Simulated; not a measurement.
# LaCuSeO (P4/nmm): given cell or relaxed cell?, part 2 of 2

How far does the choice of cell move the gap? The case is LaCuSeO (P4/nmm).

r2SCAN, HSE06 and G0W0, plane waves, PAW. Known limits of the many-body steps: not at the basis limit; f levels unsure; d shell near the gap, gap tends to lie low; no spin-orbit coupling; coarse k mesh.

So far. Step 2 (r2SCAN bands at the given cell): The gap is direct, at Γ. Step 4 (r2SCAN at the relaxed cell): The gap is direct, at Γ.

In doubt: one-shot GW on d or f shells is unsure (steps 6, 7), so the values of those runs are not to be relied on.

## 5. HSE06 at the relaxed cell

HSE06 mixes in a quarter of exact exchange at short range. Exchange couples all pairs of k points, which makes a full band path dear, so levels are read on the mesh and at chosen points.

This step: DFT, HSE06, plane waves, PAW; PAW set soft_1.

File input.yaml:

```yaml
crystal:
  lattice:
    - [4.0564142432, 0.0, 0.0]
    - [0.0, 4.0564142432, 0.0]
    - [0.0, 0.0, 8.8167527556]
  atoms:
    - { symbol: La, position: [0.5, 0.0, 0.1403499021] }
    - { symbol: La, position: [0.0, 0.5, 0.8596500979] }
    - { symbol: Cu, position: [0.5, 0.5, 0.5] }
    - { symbol: Cu, position: [0.0, 0.0, 0.5] }
    - { symbol: Se, position: [0.5, 0.0, 0.6669781215] }
    - { symbol: Se, position: [0.0, 0.5, 0.3330218785] }
    - { symbol: O, position: [0.5, 0.5, 0.0] }
    - { symbol: O, position: [0.0, 0.0, 0.0] }
kpoints:
  mp_grid: { grid: [4, 4, 2] }
  band_path:
    path:
      - [0.0, 0.0, 0.0]
      - [0.0, 0.5, 0.0]
      - [0.5, 0.5, 0.0]
      - [0.0, 0.0, 0.5]
      - [0.0, 0.5, 0.5]
      - [0.5, 0.5, 0.5]
    npoints: 1
hamiltonian:
  xc: hse06
  pseudopotentials: { kind: paw, paw: { folder: soft_1 } }
scf:
  occupations: { method: fixed }
  n_extra_bands: 6
output:
  eigenvalues: true
```

The run is started by

```sh
$ dft run input.yaml --threads 3 --pin off --max-ram 92160MiB --backend cuda --events-out ev --progress --plain --runs-dir out --devices 1 --max-vram 13GiB
```

Numbers of over 12 decimals in the logs are rounded to 6 here.

What it wrote:

```text
[...]
GPUs: using 1 of 1 available (devices: 1).
[...]
davidson cushion auto → on  (no smearing: the cushion is to keep the highest requested band from converging to the state above it; pin scf.eigensolver.cushion to override)
[...]
GPU FFT provider: cuFFT
GPU libraries: cuBLAS 13.8.2, cuFFT 12.4.0, cuSOLVER 12.3.4
Crystal: 8 atoms, lattice volume = 145.075 Å³
Basis set: ecut = 420 eV, 2837 PW (Γ)
[...]
Fermi energy:    11.112705 eV
[...]
--- Band table (eV; the first three rows and the last of 12) ---
  k-point 0: bands = [... 48 lower, 9.1325, 10.6810, 11.1127, 11.1127, 13.8356, 13.8585, 14.0874, 14.8520, ... 2 higher]
  k-point 1: bands = [... 48 lower, 9.2397, 10.1181, 10.9994, 10.9994, 13.9390, 14.2063, 14.3905, 14.5317, ... 2 higher]
  k-point 2: bands = [... 48 lower, 9.6776, 10.1430, 10.3944, 10.8746, 14.4051, 14.4209, 15.4701, 15.5459, ... 2 higher]
  k-point 11: bands = [... 48 lower, 8.5742, 8.5742, 9.2851, 9.2851, 14.7977, 14.7977, 15.5321, 15.5321, ... 2 higher]
[key lines of the parts left out:]
Free energy (F): -37845.682856 eV
```

Wall time 41 s (1 × NVIDIA H100 80GB HBM3 (shared by 6 runs) with 3 threads of AMD EPYC 7R13 (Zen 3), shared host); peak memory 1.4 GiB.

Numbers from this step:

```yaml
gap: 2.723 eV
valence_top_at: Γ
conduction_bottom_at: Γ
least_direct_gap: 2.723 eV
```

The gap stands +0.88 eV against r2SCAN.

## 6. G0W0 at the relaxed cell

Now the one-shot GW correction: screening in the RPA, then the self-energy of the levels asked for. This step takes PAW set soft_1 files.

This step: G0W0 on r2SCAN, plane waves, PAW; PAW set soft_1.

Changes to input.yaml since step 5:

```diff
@@ -16,13 +16,4 @@
   mp_grid: { grid: [4, 4, 2] }
-  band_path:
-    path:
-      - [0.0, 0.0, 0.0]
-      - [0.0, 0.5, 0.0]
-      - [0.5, 0.5, 0.0]
-      - [0.0, 0.0, 0.5]
-      - [0.0, 0.5, 0.5]
-      - [0.5, 0.5, 0.5]
-    npoints: 1
 hamiltonian:
-  xc: hse06
+  xc: r2scan
   pseudopotentials: { kind: paw, paw: { folder: soft_1 } }
@@ -30,4 +21,7 @@
   occupations: { method: fixed }
-  n_extra_bands: 6
-output:
-  eigenvalues: true
+gw:
+  n_empty_bands: 433
+  ecut_chi: 120
+  qp_bands: [v2, c2]
+  qp_kpoints: band_edges
+  screening: { model: contour_deformation }
```

What it wrote:

```text
GPUs: using 1 of 1 available (devices: 1).
[...]
GPU FFT provider: cuFFT
GPU libraries: cuBLAS 13.8.2, cuFFT 12.4.0, cuSOLVER 12.3.4
Crystal: 8 atoms, lattice volume = 145.075 Å³
Basis set: ecut = 500 eV, 3713 PW (Γ), exchange–correlation on 120×120×288 points (64 copies of the dense FFT grid, shifted against one another)
Bands: 63, of which v1, the nominal top of the filled ones, is band 52 counted from 1 (51 counted from 0)
[...]
1    54     14.0075   -14.7194    -5.2416   -21.4867  0.7610    15.5911    15.5332  root
[...]
11    51     10.4783   -45.5342     8.3441   -37.1574  0.6679    10.4456    10.4456  root
    11    52     10.4783   -45.5342     8.3441   -37.1574  0.6679    10.4456    10.4456  root
    11    53     14.5744   -14.3392    -5.0306   -20.6260  0.7613    15.8691    15.8307  root
    11    54     14.5744   -14.3392    -5.0306   -20.6260  0.7613    15.8691    15.8307  root
[key lines of the parts left out:]
SCF converged after 12 iterations
Free energy (F): -37898.246066 eV
Fermi energy:    11.699628 eV
```

It took 46 s on 1 × NVIDIA H100 80GB HBM3 (shared by 6 runs) with 3 threads; peak memory 2.2 GiB.

Numbers from this step:

```yaml
bands_summed: 485
rpa_eps_infinity_on_this_mesh_eigenvalues: 6.006, 7.674, 7.674
plane_waves_in_the_screening_matrix: 427
g0w0_gap_on_the_mesh: 2.425 eV
k_of_the_valence_top: 0, 0, 0
k_of_the_conduction_bottom: 0, 0, 0
starting_gap_on_the_mesh: 1.841 eV
least_direct_g0w0_gap_on_the_computed_points: 2.425 eV
```

The gap on the mesh goes from 1.84 eV to 2.42 eV, a correction of +0.58 eV, though a band edge has moved to another state.

## 7. G0W0 at the given cell

input.yaml, the sections that differ from step 6:

```yaml
crystal:
  lattice:
    - [4.06712, 0.0, 0.0]
    - [0.0, 4.06712, 0.0]
    - [0.0, 0.0, 8.7975]
  atoms:
    - { symbol: La, position: [0.5, 0.0, 0.1398] }
    - { symbol: La, position: [0.0, 0.5, 0.8602] }
    - { symbol: Cu, position: [0.5, 0.5, 0.5] }
    - { symbol: Cu, position: [0.0, 0.0, 0.5] }
    - { symbol: Se, position: [0.5, 0.0, 0.6698] }
    - { symbol: Se, position: [0.0, 0.5, 0.3302] }
    - { symbol: O, position: [0.5, 0.5, 0.0] }
    - { symbol: O, position: [0.0, 0.0, 0.0] }
gw:
  n_empty_bands: 434
  ecut_chi: 120
  qp_bands: [v2, c2]
  qp_kpoints: band_edges
  screening: { model: contour_deformation }
# kpoints, hamiltonian, scf: as in step 6
```

What it wrote:

```text
GPUs: using 1 of 1 available (devices: 1).
[...]
GPU FFT provider: cuFFT
GPU libraries: cuBLAS 13.8.2, cuFFT 12.4.0, cuSOLVER 12.3.4
Crystal: 8 atoms, lattice volume = 145.524 Å³
Basis set: ecut = 500 eV, 3729 PW (Γ), exchange–correlation on 120×120×288 points (64 copies of the dense FFT grid, shifted against one another)
Bands: 63, of which v1, the nominal top of the filled ones, is band 52 counted from 1 (51 counted from 0)
[...]
1    54     13.9681   -14.6991    -5.2380   -21.4659  0.7613    15.5536    15.4970  root
[...]
11    51     10.4375   -45.5078     8.3380   -37.1319  0.6674    10.3995    10.3996  root
    11    52     10.4375   -45.5078     8.3380   -37.1319  0.6674    10.3995    10.3996  root
    11    53     14.5204   -14.2397    -4.9509   -20.4065  0.7624    15.7709    15.7364  root
    11    54     14.5204   -14.2397    -4.9509   -20.4065  0.7624    15.7709    15.7364  root
[key lines of the parts left out:]
SCF converged after 12 iterations
Free energy (F): -37898.241108 eV
Fermi energy:    11.608830 eV
```

Elapsed: 36 s, on 1 × NVIDIA H100 80GB HBM3 (shared by 6 runs) with 3 threads; peak memory 2.1 GiB; 59 s of CPU time.

This step gave:

```yaml
bands_summed: 486
rpa_eps_infinity_on_this_mesh_eigenvalues: 6.007, 7.587, 7.587
plane_waves_in_the_screening_matrix: 427
g0w0_gap_on_the_mesh: 2.409 eV
k_of_the_valence_top: 0, 0, 0
k_of_the_conduction_bottom: 0, 0, 0
starting_gap_on_the_mesh: 1.890 eV
least_direct_g0w0_gap_on_the_computed_points: 2.409 eV
```

The gap on the mesh goes from 1.89 eV to 2.41 eV, a correction of +0.52 eV, though a band edge has moved to another state.

## 8. Together

G0W0 rows are gaps on the mesh, lowered by the amount that the mesh misses the start's edges, a rough step that assumes the same correction there.

```csv
level,given cell (eV),relaxed cell (eV),change (eV)
r2SCAN,1.89,1.84,−0.05
HSE06,-,2.72,-
G0W0@r2SCAN,2.41,2.42,+0.02
```

## 9. Results

| Property | Result |
| --- | --- |
| volume change | −0.3 % |
| r2SCAN, given cell | 1.89 eV |
| r2SCAN, relaxed cell | 1.84 eV |
| HSE06, relaxed cell | 2.72 eV |
| G0W0@r2SCAN, relaxed cell | 2.42 eV |
| G0W0@r2SCAN, given cell | 2.41 eV |
| known limits | not at the basis limit; f levels unsure; d shell near the gap, gap tends to lie low; no spin-orbit coupling; coarse k mesh |

**Reading.** Relaxation changes the volume by −0.3 % and the gap by −0.05 eV (r2SCAN) and +0.02 eV (G0W0@r2SCAN). Against experiment, by G0W0@r2SCAN at the given cell: the gap of 2.41 eV lies −0.41 eV from the measured 2.82 eV (kind not stated, quoted 2021). The calculation has static nuclei and no excitons; a measured gap holds zero-point and thermal motion, which mostly lowers it. Bands and cutoff are finite, so the gap is not at the basis limit. The miss can reach some tenths of an eV and take either sign; the mesh is an error of its own. The 4×4×2 mesh is coarse for this cell (its supercell is 16 Å along the shortest edge). The RPA ε∞ on it, from the r2SCAN start, is 6.01 and 7.59; such meshes misread the long-range screening, most where the gap is narrow. Empty 4f levels lie among the conduction bands. Their place in the start is unsure; it enters the screening, and the edge itself where they lie low. A d shell, filled or nearly so, lies near the gap. One-shot GW converges very slowly in bands there, not always from below, and on a semilocal start the gap tends to come out low; starts rich in exact exchange can overshoot instead. The many-body steps are scalar-relativistic: spin-orbit coupling is not in them.

[Paths, hosts, dates, memory and timing lines, banners, echoed tables and standing remarks are left out of the program output.]

[Logs are printed without paths, hosts, clocks, repeated set-up lines and the standing remarks that a program may print on its own settings, such as how far it seeks lower states.]

[Runs of the session that timed out or met a known fault of the program may be left out.]

[Cells called generated may have been cut or substituted from an entry of the Crystallography Open Database or the Materials Project.]

[Hosts, paths, dates, database ids (printed as entryN), source tags and the programs' standing remarks are cut or masked in the printed files.]
